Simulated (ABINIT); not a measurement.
Two runs on KBr (Fm-3m).

It takes space group Fm-3m (No. 225, cubic). The conventional cell has a = 6.600 Å, b = 6.600 Å, c = 6.600 Å, α = 90.00°, β = 90.00°, γ = 90.00°. Nearest to K lie 6 Br at 3.30 Å. Br has 6 K at 3.30 Å nearest. Farther neighbours and most contacts between anions are not listed.

```cif
data_structure
_symmetry_space_group_name_H-M 'P 1'
_symmetry_Int_Tables_number 1
_cell_length_a 4.6669
_cell_length_b 4.6669
_cell_length_c 4.6669
_cell_angle_alpha 60.000
_cell_angle_beta 60.000
_cell_angle_gamma 60.000
_cell_volume 71.87
loop_
_atom_site_label
_atom_site_type_symbol
_atom_site_fract_x
_atom_site_fract_y
_atom_site_fract_z
_atom_site_occupancy
K1 K 0.00000 0.00000 0.00000 1
Br2 Br 0.50000 0.50000 0.50000 1
```

The cell and positions come from the Crystallography Open Database and are kept as given unless a step says otherwise.

The first (ABINIT, G0W0 on LDA, norm-conserving files, 4×4×4 mesh, 95 bands, screening to 130.6 eV, Godby-Needs plasmon pole) moved the gap on the mesh from 4.03 eV to 6.78 eV.

What gap does the second give (ABINIT, evGW on LDA, norm-conserving files, 4×4×4 mesh, 95 bands, screening to 130.6 eV, Godby-Needs plasmon pole, carried to self-consistency)?

7.90 eV, that is +1.11 eV from the first. Updating W too weakens the screening and widens the gap further.

In the updated screening the q = 0 part is built from Kohn-Sham bands under a rigid shift, the other q from the quasiparticle levels.

The many-body steps are scalar-relativistic: spin-orbit coupling is not in them.

Wall times in the study that this comes from, which may hold more runs than are used here (ABINIT, LDA, KBr, 2 atoms, cutoff 32 Ha), all on 4 MPI ranks of Arm Neoverse V1, shared host:

| run | k-mesh | bands | screening cutoff | frequencies | runs | wall time |
| --- | --- | --- | --- | --- | --- | --- |
| SCF | 6×6×6 | – | – | – | 1 | 9.2 s |
| states at fixed density | 4×4×4 | 103 | – | – | 1 | 31 s |
| screening | 4×4×4 | 95 | 4.8 Ha | plasmon pole | 1 | 22 s |
| G0W0 self-energy | 4×4×4 | 95 | 4.8 Ha | plasmon pole | 1 | 7.3 s |
| screening, one cycle | 4×4×4 | 95 | 4.8 Ha | plasmon pole | 6 | 5.3 to 19 s each |
| evGW self-energy, one cycle | 4×4×4 | 95 | 4.8 Ha | plasmon pole | 3 | 3.2 min each |

Each time is that of one step. Some steps read the files of earlier runs, which need not all be listed here.

[Paths, hosts, dates, memory and timing lines, banners, echoed tables and standing remarks are left out of the program output.]

[Logs are printed without paths, hosts, clocks, repeated set-up lines and the standing remarks that a program may print on its own settings, such as how far it seeks lower states.]

[Runs of the session that timed out or met a known fault of the program may be left out.]

[Hosts, paths, dates, database ids (printed as entryN), source tags and the programs' standing remarks are cut or masked in the printed files.]

[G0W0 gaps are taken among the corrected bands and points alone; a level outside them can change the order at an edge.]

[Where the unnamed code stands beside ABINIT at settings called matched, ABINIT's density can come from a denser mesh and the files from another edition; pairs whose starting gaps differed by over 0.03 eV were left out, so agreement reads better than it is.]
